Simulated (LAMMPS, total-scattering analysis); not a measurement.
# liquid mixture of pyrrole and H2O: melt, cool and scatter

The run below follows liquid mixture of pyrrole and H2O down in temperature and asks what total scattering would show at each stop.

Method: classical molecular dynamics (LAMMPS): MMFF94-type bonds, angles, torsions and radii, charges as in the data file (Halgren, J. Comput. Chem. 17, 490 (1996)) in harmonic and 12-6 forms; SPC/E water (Berendsen, Grigera and Straatsma, J. Phys. Chem. 91, 6269 (1987)). Composition: 64 pyrrole and 20 H2O; C 36.6, N 9.1, H 51.4, O 2.9 atom %; 700 atoms.

## The run

The step of 1 fs has to resolve the fastest vibration, that of H. Molecules are dropped in at random, pushed apart by a soft potential and run hot for a few ps, which mixes fast species. Water is rigid (SHAKE), so its O–H and H–H peaks are sharper than measured ones.

data.lmp:

```
liquid mixture of pyrrole and H2O

700 atoms
6 atom types
680 bonds
7 bond types
980 angles
9 angle types
1280 dihedrals
2 dihedral types
256 impropers
2 improper types

0 19.95907 xlo xhi
0 19.95907 ylo yhi
0 19.95907 zlo zhi

Masses

1 12.0110  # C
2 14.0070  # N
3 1.0080  # H
4 1.0080  # H
5 15.9990  # O
6 1.0080  # H

Bond Coeffs

1 310.4 1.418
2 512.3 1.377
3 453.5 1.364
4 396.2 1.08
5 398 1.08
6 511.8 1.012
7 1000 1

Angle Coeffs

1 62.32 108.24
2 39.29 127.41
3 36.06 126.17
4 58.51 107.25
5 41.52 131.72
6 44.4 121.13
7 82.91 109.6
8 39.65 127.77
9 100 109.47

Dihedral Coeffs

1 0 7 0 0
2 0 4 0 0

Improper Coeffs

1 2 0
2 4.1 0

Atoms # full

1 1 1 -0.15000 0.0661 8.0227 1.4192 0 0 0
2 1 1 -0.15000 1.3507 8.3557 1.9116 0 0 0
3 1 1 -0.30160 1.2981 9.6616 2.3455 0 0 0
4 1 2 0.03320 0.0270 10.1278 2.1320 0 0 0
5 1 1 -0.30160 19.2277 9.1355 1.5675 -1 0 0
6 1 3 0.15000 19.7155 7.0735 1.0015 -1 0 0
[... further atoms, bonds and angles left out ...]
```

Contents of in.lmp:

```
# liquid mixture of pyrrole and H2O
units real
atom_style full
boundary p p p
bond_style harmonic
angle_style harmonic
dihedral_style opls
improper_style harmonic
special_bonds lj 0 0 0.5 coul 0 0 0.75
read_data data.lmp
neigh_modify delay 0 every 1 check yes one 4000
comm_modify cutoff 12.0
timestep 0.5
thermo_style custom step time temp pe press density
thermo_modify norm yes
# push overlapping molecules apart
pair_style soft 2.6
pair_coeff * * 0.0
variable a equal ramp(1,60)
fix ad all adapt 1 pair soft a * * v_a
velocity all create 450 156085 mom yes dist gaussian
fix lim all nve/limit 0.03
fix lan all langevin 450 450 50 156086 zero yes
thermo 1000
run 3000 post no
unfix ad
pair_style lj/cut/coul/long 9.0
pair_modify mix arithmetic tail yes
pair_coeff 1 1 0.0678 3.5860   # C
pair_coeff 2 2 0.0721 3.4070   # N
pair_coeff 3 3 0.0216 2.5400   # H
pair_coeff 4 4 0.0100 1.2000   # H
pair_coeff 5 5 0.1553 3.1660   # O
pair_coeff 6 6 0.0000 1.0000   # H
kspace_style pppm 1.0e-4
thermo 100
minimize 1e-5 1e-3 300 3000
reset_timestep 0
velocity all create 450 156087 mom yes dist gaussian
thermo 1000
run 2000 post no
unfix lim
unfix lan
timestep 1
fix rigidw all shake 1e-5 50 0 b 7 a 9
thermo 1250
fix md all nvt temp 450 450 100
run 5000 post no
unfix md
thermo 1500
fix md all nvt temp 450 340 100
run 3000 post no
unfix md
thermo 4000
fix md all nvt temp 340 340 100
run 8000 post no
unfix md
print "== production at 340 K"
dump d all custom 400 T340.traj id type xu yu zu
dump_modify d sort id format float %.3f
thermo 200
fix md all nvt temp 340 340 100
run 8000 post no
unfix md
undump d
write_dump all custom T340.dump id type xs ys zs modify sort id
thermo 1500
fix md all nvt temp 340 300 100
run 3000 post no
unfix md
thermo 4000
fix md all nvt temp 300 300 100
run 8000 post no
unfix md
print "== production at 300 K"
dump d all custom 400 T300.traj id type xu yu zu
dump_modify d sort id format float %.3f
thermo 200
fix md all nvt temp 300 300 100
run 8000 post no
unfix md
undump d
write_dump all custom T300.dump id type xs ys zs modify sort id
```

```console
$ lmp -in in.lmp -log none -nocite
```

```text
[a thinned log: between the lines shown up to 5 are left out unmarked, longer gaps are marked]
LAMMPS (22 Jul 2025 - Update 4)
Reading data file ...
  orthogonal box = (0 0 0) to (19.95907 19.95907 19.95907)
  700 atoms
  orthogonal box = (0 0 0) to (19.95907 19.95907 19.95907)
  680 bonds
  980 angles
  1280 dihedrals
  256 impropers
   Step          Time           Temp          PotEng         Press         Density
         0   0              450            0.20971509     3831.8967      0.97199964
      1000   500            426.45187      1.1264495      11536.224      0.97199964
      2000   1000           419.92713      1.1684941      13372.573      0.97199964
      3000   1500           415.88096      1.1240796      13378.736      0.97199964
[... 7 lines left out ...]
      3100   1550           415.88096     -0.6169072      5358.2702      0.97199964
[... 6 lines left out ...]
      1.37519287708986 -0.846137803176075 -0.846502448272903
[... 13 lines left out ...]
      7000   6000           465.50634      0.37934551     3626.5564      0.97199964
[... 13 lines left out ...]
== production at 340 K (one thermo line in eight is kept)
[... 6 lines left out ...]
     26000   25000          355.47213      0.030242011    3072.7445      0.97199964
[... 11 lines left out ...]
     37000   36000          285.32183     -0.10255972     2629.4207      0.97199964
Loop time of 17.8627 s on 1 MPI rank(s) for 8000 steps with 700 atoms
== production at 300 K (one thermo line in eight is kept)
   Step          Time           Temp          PotEng         Press         Density
     37000   36000          285.32183     -0.10255972     2629.4154      0.97199964
     38600   37600          305.20908     -0.18099778     2709.3304      0.97199964
     40200   39200          307.10148     -0.1269824      2224.7163      0.97199964
     41800   40800          288.34578     -0.1790195      1269.1141      0.97199964
     43400   42400          306.75953     -0.11368408     3669.7323      0.97199964
     45000   44000          330.17972     -0.16881214     1087.7456      0.97199964
Loop time of 17.8965 s on 1 MPI rank(s) for 8000 steps with 700 atoms
```

It took 100 s on 1 thread of Arm Neoverse V2 (shared host), peak memory 0.15 GiB.

## Analysis

S(Q) is the Faber–Ziman total, Σ ci cj fi fj (Sij − 1)/⟨f⟩² + 1. Below 4 Å⁻¹ the partials are summed on the cell's own reciprocal vectors (from 0.32 Å⁻¹) and folded with a Gaussian of σ = 0.07 Å⁻¹; above it they are transforms of g(r) out to 10.0 Å, tapered over the last 40 %. X-rays take neutral-atom form factors, neutrons coherent lengths (C 6.6472, N 9.36, H 6.6681, O 5.8037 fm). Hydrogen is taken as deuterium. G(r) = 4πrρ₀[g(r) − 1] carries the resolution of a Lorch-windowed transform up to 20 Å⁻¹. The patterns are simulated, not measured. Fixed charges and no polarisation: packing, hydrogen bonds, ion pairing where there are ions, and mobility carry the force field's bias. Each stop is averaged over 20 or 21 frames.

```csv
T (K),state,density (g/cm³),first clear X-ray maximum (Å⁻¹),its height (X-ray),first clear neutron maximum (Å⁻¹),its height (neutron),O–N (Å),N around O,N–N (Å),held,"D over the elements, rough (10⁻⁹ m²/s)"
340,liquid,0.972,1.44,3.87,1.44,1.76,2.93,2.69,3.64,"volume, 0.2 GPa mean",1.3 (C)
300,liquid,0.972,1.43,4.04,1.43,1.83,2.95,3.04,3.53,"volume, 0.1 GPa mean",0.39 (C)
```

X-ray S(Q):

```tsv
Q (Å⁻¹)	340 K	300 K
0.8	-0.01	-0.10
1.1	0.94	0.90
1.4	3.76	3.93
1.7	2.08	1.88
2.0	1.01	1.07
2.3	0.77	0.75
2.6	0.45	0.49
2.9	0.32	0.33
3.2	0.50	0.44
3.5	0.75	0.81
3.8	0.96	0.91
4.1	0.80	0.80
4.4	0.69	0.70
4.7	0.73	0.73
5.0	0.89	0.89
5.3	1.14	1.14
5.6	1.37	1.36
5.9	1.51	1.52
6.2	1.56	1.57
6.5	1.44	1.44
6.8	1.17	1.17
7.1	0.85	0.85
7.4	0.62	0.62
7.7	0.51	0.51
8.0	0.52	0.52
8.3	0.65	0.66
8.6	0.86	0.87
8.9	1.07	1.06
```

At 300 K the maxima of S(Q), Q in Å⁻¹ (height), are X-ray: 1.43 (4.04), 3.69 (0.93), 6.15 (1.57), 9.56 (1.26); neutron: 1.43 (1.83), 2.15 (1.31), 6.29 (1.40), 9.55 (1.06). Its shells:

| pair | first peak (Å) | g there | first minimum (Å) | g there | neighbours | kind | X-ray weight (f = Z) | neutron weight |
| --- | --- | --- | --- | --- | --- | --- | --- | --- |
| H–O | 1.00 | 54.0 | 1.26 | 0.00 | 0.1 O per H, 2.0 H per O | within molecules | 0.02 | 0.02 |
| N–H | 1.02 | 19.5 | 1.30 | 0.00 | 1.0 H per N, 0.2 N per H | within molecules | 0.05 | 0.12 |
| C–H | 1.08 | 16.6 | 1.40 | 0.00 | 1.0 H per C, 0.7 C per H | within molecules | 0.18 | 0.35 |
| C–N | 1.37 | 30.7 | 1.76 | 0.00 | 0.5 N per C, 2.0 C per N | within molecules | 0.22 | 0.09 |
| C–C | 1.38 | 20.0 | 1.78 | 0.00 | 1.5 | within molecules | 0.38 | 0.12 |
| N–O | 2.95 | 3.3 | 4.34 | 0.76 | 0.9 O per N, 3.0 N per O | between molecules | 0.02 | 0.01 |
| N–N | 3.53 | 1.6 | 4.44 | 0.67 | 1.8 | between molecules | 0.03 | 0.02 |
| C–O | 3.62 | 1.9 | 4.54 | 0.93 | 1.0 O per C, 12.5 C per O | between molecules | 0.08 | 0.02 |

The tapered transform alone would put 3.34 at the X-ray maximum of 1.43 Å⁻¹, where the reciprocal vectors give 4.04: a cut in r lowers sharp peaks, which is why the direct sum is used there.

**Reading.** From 340 to 300 K the sample stays a liquid at fixed density. Distances within molecules give the sharpest pair functions, and with hydrogen they rule the neutron S(Q) at high Q: H–O 1.00 Å, N–H 1.02 Å, C–H 1.08 Å, C–N 1.37 Å and C–C 1.38 Å (first peaks only). On the last frame 27 % of the H on O, N or F point at an acceptor of another molecule or at an anion within hydrogen-bond range (2.35 Å to O, N, F; 2.85 Å to Cl, Br, I).

[Logs are printed without paths, hosts, clocks, repeated set-up lines and the standing remarks that a program may print on its own settings, such as how far it seeks lower states.]
